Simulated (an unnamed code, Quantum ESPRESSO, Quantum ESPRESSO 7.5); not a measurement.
# Work function of Be(0001), 6 layers

Wanted: work functions and the surface dipole of Be(0001), 6 layers at several levels, with their cost.

Program: Quantum ESPRESSO 7.5. Level of theory: plane-wave DFT, PBE, GBRV ultrasoft pseudopotentials (geometry and cross-check by the unnamed code with PAW datasets; geometry under PBE). Results are calculated unless marked as measured.

**Measured values to reproduce.**

For Be (polycrystalline sample, no single face), “Anisotropic work function of elemental crystals” (2019, arxiv:1902.07811) quotes earlier work: work function, loosely compared (polycrystalline sample, no single face) 4.98 eV.

**1. Set-up**

The cell holds 6 atoms: 6 Be. Cell: a = 2.290 Å, b = 2.290 Å, c = 24.971 Å, α = 90.0°, β = 90.0°, γ = 60.0°. It derives from Be. Vacuum lies along c.

**2. Geometry from the unnamed code**

The geometry comes first, from a plane-wave PAW code, so that the later runs on this slab share one structure.

File input.yaml:

```yaml
crystal:
  lattice:
    - [2.29, 0.0, 0.0]
    - [1.145, 1.9831981747, 0.0]
    - [0.0, 0.0, 24.971075]
  atoms:
    - { symbol: Be, position: [0.6666666667, 0.6666666667, 0.3203706689] }
    - { symbol: Be, position: [0.0, 0.0, 0.3922224013] }
    - { symbol: Be, position: [0.6666666667, 0.6666666667, 0.4640741338] }
    - { symbol: Be, position: [0.0, 0.0, 0.5359258662] }
    - { symbol: Be, position: [0.6666666667, 0.6666666667, 0.6077775987] }
    - { symbol: Be, position: [0.0, 0.0, 0.6796293311] }
kpoints:
  mp_grid: { grid: [12, 12, 1] }
hamiltonian:
  xc: pbe
scf:
  occupations: { method: fermi_dirac, width: 0.1 }
  convergence: { dr2_threshold: 1.0e-08 }
efield:
  axis: 3
  dipole_correction: true
  ramp_position: 0.97
  ramp_width: 0.04
relax:
  f_tol: 0.01
  constraints: [{ sites: [2, 3] }]
output:
  write_potential: true
  write_density: true
  volumetric_format: npy
```

The run is started by

```
> dft run input.yaml --threads 2 --pin off --max-ram 4096MiB --backend cpu --events-out ev --progress --plain --runs-dir out
```

Numbers of over 12 decimals in the logs are rounded to 6 here.

The program printed:

```text
Engine: dft, aarch64-unknown-linux-gnu
Pseudopotentials: kind: paw
Pseudopotential: Be, paw, valence charge 2, recommended cutoff 420 eV (normal), Be.paw
Functional definition: PBE
  parameter kappa = 0.804
  parameter beta = 0.066725
  exchange = pbe_x(kappa = kappa, mu = beta*pi^2/3)
  correlation = pbe_c(beta = beta)
Crystal: 6 atoms, lattice volume = 113.407 Å³
Basis set: ecut = 420 eV, 2207 PW (Γ), exchange–correlation on 32×32×360 points (8 copies of the dense FFT grid, shifted against one another)
Bands: 12, of which v1, the nominal top of the filled ones, is band 6 counted from 1 (5 counted from 0)
Symmetry: 6 space group operations
k-points: 19 of 144 (time reversal used)
Non-local potential: Be, projectors of the file, l = 0: 2, l = 1: 2, l = 2: 1
PAW form: soft (Blöchl's): semilocal exchange-correlation on the pseudo side does not see the compensation charge
PAW one-centre angular grid: Be, 110 points (default); XC on 64 Gauss nodes
Initial density: superposition of atomic densities (neutral atoms: chi_scale 0, normalization atom), corrected by the library's trained network
Initial wavefunctions: pseudopotential atomic-orbital guess
Functional: x = pbe(κ = 0.804, μ = 0.219515), c = pbe(β = 0.066725)
SCF iter   1: F=—  HF=-555.557496 eV  |F-HF|=—  |Δ(HF+E_count)|=         —  Δρ=1.99e-3  dr2=2.42e-2  ethr=1.77e-3  p=-0.000 e·Å  D=-4.04e-5 V/Å  ΔV_dip=0.00 eV  dr2_dipole=2.14e-6  V_vac-E_F(+/−)=5.57/5.57 eV  ⟨swp⟩=10.1  Hψ=2469  notcnv=0  defer=6
efield: sawtooth ramp at fractional position 0.9700 (set: `efield.ramp_position`, or a place that a band, a saddle search or an elastic batch's reference lends), width 0.0400; the density the first Hamiltonian is built on has a dipole p = -0.000 e·Å; the dipole correction subtracts the counter field D = -4.04e-5 V/Å, which shifts the + side's vacuum level by +0.00 eV against the − side's; the planar-averaged density in the ramp window peaks in size at 1.2e-5 e/Å³
preconditioner: auto → LDOS  [insulator: Δε(μ)=0.541 eV  Ē_g=8.527 eV  σ=0.100 eV  W_gap=0.54  n_scr=14 (ndim 8)  ℏωp=12.1 eV  f_vac=0.472  D(μ)=1.79/eV (n_scr^D=12)  ε∞_Penn≈3.0  β→1.0]
SCF iter   2: F=—  HF=-555.556801 eV  |F-HF|=—  |Δ(HF+E_count)|=   6.96e-4  Δρ=8.55e-4  dr2=4.08e-3  ethr=2.02e-4  p=-0.000 e·Å  D=-2.25e-5 V/Å  ΔV_dip=0.00 eV  dr2_dipole=3.43e-8  V_vac-E_F(+/−)=5.43/5.43 eV  ⟨swp⟩=1.7  Hψ=426  notcnv=0  defer=10
SCF iter   3: F=—  HF=-555.556512 eV  |F-HF|=—  |Δ(HF+E_count)|=   2.88e-4  Δρ=4.91e-4  dr2=1.09e-3  ethr=3.40e-5  p=0.000 e·Å  D=3.21e-5 V/Å  ΔV_dip=-0.00 eV  dr2_dipole=7.20e-9  V_vac-E_F(+/−)=5.40/5.40 eV  ⟨swp⟩=2.6  Hψ=341  notcnv=0  defer=10
SCF iter   4: F=—  HF=-555.556265 eV  |F-HF|=—  |Δ(HF+E_count)|=   2.47e-4  Δρ=1.08e-4  dr2=5.80e-5  ethr=9.09e-6  p=0.000 e·Å  D=1.36e-6 V/Å  ΔV_dip=-0.00 eV  dr2_dipole=1.66e-12  V_vac-E_F(+/−)=5.39/5.39 eV  ⟨swp⟩=2.6  Hψ=326  notcnv=0  defer=10
SCF iter   5: F=—  HF=-555.556397 eV  |F-HF|=—  |Δ(HF+E_count)|=   1.32e-4  Δρ=2.84e-5  dr2=1.92e-6  ethr=4.83e-7  p=0.000 e·Å  D=1.11e-6 V/Å  ΔV_dip=-0.00 eV  dr2_dipole=6.12e-9  V_vac-E_F(+/−)=5.40/5.40 eV  ⟨swp⟩=2.4  Hψ=351  notcnv=0  defer=10
SCF iter   6: F=—  HF=-555.556399 eV  |F-HF|=—  |Δ(HF+E_count)|=   1.45e-6  Δρ=6.09e-6  dr2=4.84e-8  ethr=1.60e-8  p=0.000 e·Å  D=6.58e-7 V/Å  ΔV_dip=-0.00 eV  dr2_dipole=1.16e-9  V_vac-E_F(+/−)=5.40/5.40 eV  ⟨swp⟩=2.3  Hψ=316  notcnv=0  defer=10
SCF iter   7: F=-555.556399 eV  HF=-555.556399 eV  |F-HF|=7.43e-10  |Δ(HF+E_count)|=   1.76e-7  Δρ=1.11e-6  dr2=4.25e-9  ethr=8.33e-11  p=-0.000 e·Å  D=-2.66e-7 V/Å  ΔV_dip=0.00 eV  dr2_dipole=2.95e-12  V_vac-E_F(+/−)=5.40/5.40 eV  ⟨swp⟩=10.2  Hψ=1384  notcnv=0
SCF 1 converged in 7 iterations: F = -555.556399 eV  dr2 = 4.25e-9
  greatest PAW one-centre occupation: 0.364 electrons in one spin orbital (limit 2), on the Be atom at site 1 (counted from 0), in its partial waves of l = 0
relax step   1: F+E_penalty+E_count = -555.55639910 eV  Δ(F+E_penalty+E_count) = +0.000e0 eV  max|allowed force component| = 1.268e-1 eV/Å  Δτ_max = 0.0000 Å  (7 SCF iters, accepted)
Initial density: handed on by an earlier stage of this run
Initial wavefunctions: those handed on with the density
iter 1 solved again at ethr=2.76e-5 eV; its pass at ethr=3.10e-3 eV (dr2=3.31e-3 eV) is discarded
SCF iter   1: F=—  HF=-555.559353 eV  |F-HF|=—  |Δ(HF+E_count)|=         —  Δρ=8.15e-4  dr2=3.20e-3  ethr=2.76e-5  p=-0.000 e·Å  D=-2.67e-7 V/Å  ΔV_dip=0.00 eV  dr2_dipole=1.00e-9  V_vac-E_F(+/−)=5.39/5.39 eV  ⟨swp⟩=2.2  Hψ=1079  notcnv=0  defer=14
efield: sawtooth ramp at fractional position 0.9700 (set: `efield.ramp_position`, or a place that a band, a saddle search or an elastic batch's reference lends), width 0.0400; the density the first Hamiltonian is built on has a dipole p = -0.000 e·Å; the dipole correction subtracts the counter field D = -2.67e-7 V/Å, which shifts the + side's vacuum level by +0.00 eV against the − side's; the planar-averaged density in the ramp window peaks in size at 8.3e-8 e/Å³
preconditioner: auto → LDOS  [insulator: Δε(μ)=0.520 eV  Ē_g=8.529 eV  σ=0.100 eV  W_gap=0.52  n_scr=14 (ndim 8)  ℏωp=12.1 eV  f_vac=0.461  D(μ)=1.80/eV (n_scr^D=12)  ε∞_Penn≈3.0  β→1.0]
SCF iter   2: F=—  HF=-555.558833 eV  |F-HF|=—  |Δ(HF+E_count)|=   5.19e-4  Δρ=5.47e-4  dr2=8.82e-4  ethr=2.67e-5  p=-0.000 e·Å  D=-4.95e-5 V/Å  ΔV_dip=0.00 eV  dr2_dipole=1.68e-7  V_vac-E_F(+/−)=5.41/5.41 eV  ⟨swp⟩=2.5  Hψ=337  notcnv=0  defer=14
SCF iter   3: F=—  HF=-555.558622 eV  |F-HF|=—  |Δ(HF+E_count)|=   2.12e-4  Δρ=1.07e-4  dr2=2.61e-5  ethr=7.35e-6  p=0.000 e·Å  D=3.57e-6 V/Å  ΔV_dip=-0.00 eV  dr2_dipole=6.46e-9  V_vac-E_F(+/−)=5.40/5.40 eV  ⟨swp⟩=2.5  Hψ=340  notcnv=0  defer=14
SCF iter   4: F=—  HF=-555.558754 eV  |F-HF|=—  |Δ(HF+E_count)|=   1.32e-4  Δρ=3.23e-5  dr2=4.24e-6  ethr=2.18e-7  p=-0.000 e·Å  D=-1.97e-6 V/Å  ΔV_dip=0.00 eV  dr2_dipole=5.59e-10  V_vac-E_F(+/−)=5.39/5.39 eV  ⟨swp⟩=2.6  Hψ=368  notcnv=0  defer=14
SCF iter   5: F=—  HF=-555.558753 eV  |F-HF|=—  |Δ(HF+E_count)|=   9.27e-7  Δρ=7.07e-6  dr2=1.67e-7  ethr=3.53e-8  p=-0.000 e·Å  D=-2.32e-7 V/Å  ΔV_dip=0.00 eV  dr2_dipole=2.73e-11  V_vac-E_F(+/−)=5.39/5.39 eV  ⟨swp⟩=2.3  Hψ=307  notcnv=0  defer=14
SCF iter   6: F=-555.558753 eV  HF=-555.558753 eV  |F-HF|=3.86e-9  |Δ(HF+E_count)|=   2.34e-7  Δρ=1.14e-6  dr2=8.61e-9  ethr=8.33e-11  p=0.000 e·Å  D=9.20e-7 V/Å  ΔV_dip=-0.00 eV  dr2_dipole=2.09e-12  V_vac-E_F(+/−)=5.39/5.39 eV  ⟨swp⟩=8.6  Hψ=1498  notcnv=0
SCF 2 converged in 6 iterations: F = -555.558753 eV  dr2 = 8.61e-9
  greatest PAW one-centre occupation: 0.363 electrons in one spin orbital (limit 2), on the Be atom at site 4 (counted from 0), in its partial waves of l = 0
relax step   2: F+E_penalty+E_count = -555.55875317 eV  Δ(F+E_penalty+E_count) = -2.354e-3 eV  max|allowed force component| = 5.792e-2 eV/Å  Δτ_max = 0.0100 Å  (6 SCF iters, accepted)
SCF iter   1: F=—  HF=-555.560119 eV  |F-HF|=—  |Δ(HF+E_count)|=         —  Δρ=8.24e-4  dr2=3.18e-3  ethr=3.32e-4  p=0.000 e·Å  D=9.18e-7 V/Å  ΔV_dip=-0.00 eV  dr2_dipole=3.20e-10  V_vac-E_F(+/−)=5.38/5.38 eV  ⟨swp⟩=2.9  Hψ=784  notcnv=0  defer=14
efield: sawtooth ramp at fractional position 0.9700 (set: `efield.ramp_position`, or a place that a band, a saddle search or an elastic batch's reference lends), width 0.0400; the density the first Hamiltonian is built on has a dipole p = 0.000 e·Å; the dipole correction subtracts the counter field D = 9.18e-7 V/Å, which shifts the + side's vacuum level by -0.00 eV against the − side's; the planar-averaged density in the ramp window peaks in size at 7.5e-8 e/Å³
preconditioner: auto → LDOS  [insulator: Δε(μ)=0.512 eV  Ē_g=8.517 eV  σ=0.100 eV  W_gap=0.53  n_scr=14 (ndim 8)  ℏωp=12.1 eV  f_vac=0.461  D(μ)=1.80/eV (n_scr^D=12)  ε∞_Penn≈3.0  β→1.0]
SCF iter   2: F=—  HF=-555.559541 eV  |F-HF|=—  |Δ(HF+E_count)|=   5.79e-4  Δρ=5.31e-4  dr2=8.53e-4  ethr=2.65e-5  p=-0.000 e·Å  D=-5.55e-5 V/Å  ΔV_dip=0.00 eV  dr2_dipole=2.21e-7  V_vac-E_F(+/−)=5.41/5.41 eV  ⟨swp⟩=2.6  Hψ=518  notcnv=0  defer=14
SCF iter   3: F=—  HF=-555.559357 eV  |F-HF|=—  |Δ(HF+E_count)|=   1.84e-4  Δρ=1.06e-4  dr2=3.35e-5  ethr=7.11e-6  p=0.000 e·Å  D=7.89e-6 V/Å  ΔV_dip=-0.00 eV  dr2_dipole=1.31e-8  V_vac-E_F(+/−)=5.39/5.39 eV  ⟨swp⟩=2.6  Hψ=345  notcnv=0  defer=14
SCF iter   4: F=—  HF=-555.559489 eV  |F-HF|=—  |Δ(HF+E_count)|=   1.33e-4  Δρ=3.88e-5  dr2=7.76e-6  ethr=2.79e-7  p=-0.000 e·Å  D=-1.69e-6 V/Å  ΔV_dip=0.00 eV  dr2_dipole=1.29e-9  V_vac-E_F(+/−)=5.39/5.39 eV  ⟨swp⟩=2.5  Hψ=365  notcnv=0  defer=14
SCF iter   5: F=—  HF=-555.559488 eV  |F-HF|=—  |Δ(HF+E_count)|=   1.14e-6  Δρ=8.14e-6  dr2=4.36e-7  ethr=6.47e-8  p=0.000 e·Å  D=7.17e-8 V/Å  ΔV_dip=-0.00 eV  dr2_dipole=8.19e-11  V_vac-E_F(+/−)=5.39/5.39 eV  ⟨swp⟩=2.3  Hψ=312  notcnv=0  defer=14
SCF iter   6: F=—  HF=-555.559488 eV  |F-HF|=—  |Δ(HF+E_count)|=   2.17e-7  Δρ=1.43e-6  dr2=2.52e-8  ethr=3.64e-9  p=0.000 e·Å  D=1.46e-6 V/Å  ΔV_dip=-0.00 eV  dr2_dipole=2.97e-12  V_vac-E_F(+/−)=5.39/5.39 eV  ⟨swp⟩=2.2  Hψ=307  notcnv=0  defer=14
SCF iter   7: F=-555.559488 eV  HF=-555.559488 eV  |F-HF|=1.85e-9  |Δ(HF+E_count)|=   4.13e-9  Δρ=3.44e-7  dr2=6.03e-10  ethr=8.33e-11  p=0.000 e·Å  D=1.13e-7 V/Å  ΔV_dip=-0.00 eV  dr2_dipole=1.54e-14  V_vac-E_F(+/−)=5.39/5.39 eV  ⟨swp⟩=9.2  Hψ=1276  notcnv=0
SCF 3 converged in 7 iterations: F = -555.559488 eV  dr2 = 6.03e-10
  greatest PAW one-centre occupation: 0.362 electrons in one spin orbital (limit 2), on the Be atom at site 1 (counted from 0), in its partial waves of l = 0
relax step   3: F+E_penalty+E_count = -555.55948829 eV  Δ(F+E_penalty+E_count) = -7.351e-4 eV  max|allowed force component| = 1.668e-3 eV/Å  Δτ_max = 0.0122 Å  (7 SCF iters, accepted)
NSCF: frozen V_eff on 19 k-points
the band table was solved once a step of the walk had ended and its energy, with any forces and stress, was formed, with the checks that follow a solve (2381 applications of the Hamiltonian). They found nothing against the state; the energy, forces and stress were not computed again (output.eigenvalues in the input reference)
SCF converged after 7 iterations
Free energy (F): -555.559488 eV
Harris-Foulkes:  -555.559488 eV  (|F-HF|=1.85e-9)
Internal energy: -555.503570 eV  (E = F + TS)
E sigma→0 (E₀):  -555.531529 eV
Entropy (-TS):   -0.055919 eV (-9.320 meV/atom)
Fermi energy:    0.096516 eV
Dipole field:    D = 0.000000 V/Å  (p = 0.000000 e·Å, saw-weighted, corrected)
Work function:   Φ+ = 5.3890 eV   Φ− = 5.3890 eV
Levels:          The Fermi level and band energies are counted from a zero that moves with the ramp; work functions are not
--- Per-component energies (eV) ---
  E_band       = -46.402995
  E_kinetic    = 118.943573
  E_local      = -3827.932478  (includes V_loc(G=0)·N_el)
  E_nonlocal   = 26.876250
  E_hartree    = 1882.505985
  E_xc         = -115.676668
  E_vxc        = -120.879141  (∫ρ·V_xc dr)
  E_paw        = -357.251173  (= ΣΔE_a)
  E_vpaw       = -8.423880  (= ΣTr[D̂ρ^β])
  E_aug_tail   = -0.000004  (compensation charges beyond the density's cutoff)
  E_efield     = 0.000000  (sawtooth field / dipole correction)
  E_vefield    = -0.000001  (∫n·V_field dr)
  E_ewald      = 1717.030945
  E_smearing   = -0.055919  (= −TS)
  E_closure    = 0.000000  (closes the sum)
  Σ components = -555.559488   (vs F -555.559488, Δ=0.00e0)
--- Forces (eV/Å), atoms counted from 1 ---
  atom   1  Be    -0.00000000    -0.00000000    -0.00103532
  atom   2  Be    -0.00000000     0.00000000     0.00166760
  atom   3  Be    -0.00000000    -0.00000000     0.02084589
  atom   4  Be    -0.00000000     0.00000000    -0.02091248
  atom   5  Be    -0.00000000    -0.00000000    -0.00153127
  atom   6  Be     0.00000000     0.00000000     0.00096272
  max |Σ_I F_I| component: 2.87e-6 eV/Å
--- Band table (eV; the first three rows and the last of 19) ---
  k-point 0: bands = [... 2 lower, -8.4147, -7.0050, -5.2847, -2.6071, -2.1248, 3.1213, 4.5900, 5.2754, ... 2 higher]
  k-point 1: bands = [... 2 lower, -8.2143, -6.8011, -5.0704, -2.3953, -1.8831, 3.2353, 4.8051, 5.5154, ... 2 higher]
  k-point 2: bands = [... 2 lower, -7.6152, -6.1940, -4.4364, -1.7759, -1.1608, 3.5421, 5.4028, 6.2291, ... 2 higher]
  k-point 18: bands = [... 2 lower, -0.4990, -0.4990, -0.2608, -0.2608, 0.7737, 0.9918, 0.9919, 2.3908, ... 2 higher]
--- Relaxed structure (3 steps of the walk, 3 accepted, 0 SCFs on fresh bases) ---
  F+E_penalty+E_count = -555.55948829 eV   max|allowed force component| = 1.668e-3 eV/Å
  atoms:
    - { symbol: Be, position: [0.666667, 0.666667, 0.319480] }
    - { symbol: Be, position: [0, 0, 0.392531] }
    - { symbol: Be, position: [0.666667, 0.666667, 0.4640741338] }
    - { symbol: Be, position: [0.0, 0.0, 0.5359258662] }
    - { symbol: Be, position: [0.666667, 0.666667, 0.607468] }
    - { symbol: Be, position: [0, 0, 0.680520] }
```

Elapsed: 11 s, on 2 threads of Arm Neoverse N1, shared host; peak memory 0.31 GiB.

The steps of the relaxation:

```tsv
step	energy less that of the first step (eV)	largest force component (eV/Å)
1	0.0000	0.1268
2	-0.0024	0.0579
3	-0.0031	0.0017
```

The atoms that moved most (Å):

```tsv
atom	dx	dy	dz	length
Be6	0.000	0.000	0.022	0.022
Be1	0.000	0.000	-0.022	0.022
Be5	0.000	0.000	-0.008	0.008
Be2	0.000	0.000	0.008	0.008
```

The relaxed structure:

```cif
data_structure
_symmetry_space_group_name_H-M 'P 1'
_symmetry_Int_Tables_number 1
_cell_length_a 2.2900
_cell_length_b 2.2900
_cell_length_c 24.9711
_cell_angle_alpha 90.000
_cell_angle_beta 90.000
_cell_angle_gamma 60.000
_cell_volume 113.41
loop_
_atom_site_label
_atom_site_type_symbol
_atom_site_fract_x
_atom_site_fract_y
_atom_site_fract_z
_atom_site_occupancy
Be1 Be 0.66667 0.66667 0.31948 1
Be2 Be 0.00000 0.00000 0.39253 1
Be3 Be 0.66667 0.66667 0.46407 1
Be4 Be 0.00000 0.00000 0.53593 1
Be5 Be 0.66667 0.66667 0.60747 1
Be6 Be 0.00000 0.00000 0.68052 1
```

 Held were the atoms numbered 3 and 4; the forces quoted are those on the free ones.

Numbers from this step:

| Property | Result |
| --- | --- |
| free energy | -555.5595 eV |
| energy at zero smearing | -555.5315 eV |
| smearing term TS | 0.05592 eV |
| Fermi energy | 0.09652 eV |
| symmetry operations | 6 |
| work function of the upper face | 5.389 eV |
| work function of the lower face | 5.389 eV |
| dipole along the normal | 2.10e-7 e·Å |

[end of part 1 of 5]

[Logs are printed without paths, hosts, clocks, repeated set-up lines and the standing remarks that a program may print on its own settings, such as how far it seeks lower states.]

[Hosts, paths, dates, database ids (printed as entryN), source tags and the programs' standing remarks are cut or masked in the printed files.]

[Maps of the electrostatic potential energy from the unnamed code leave out the sawtooth potential of an applied field or a dipole correction, so their vacuum need not be flat; planar profiles and work functions include it.]
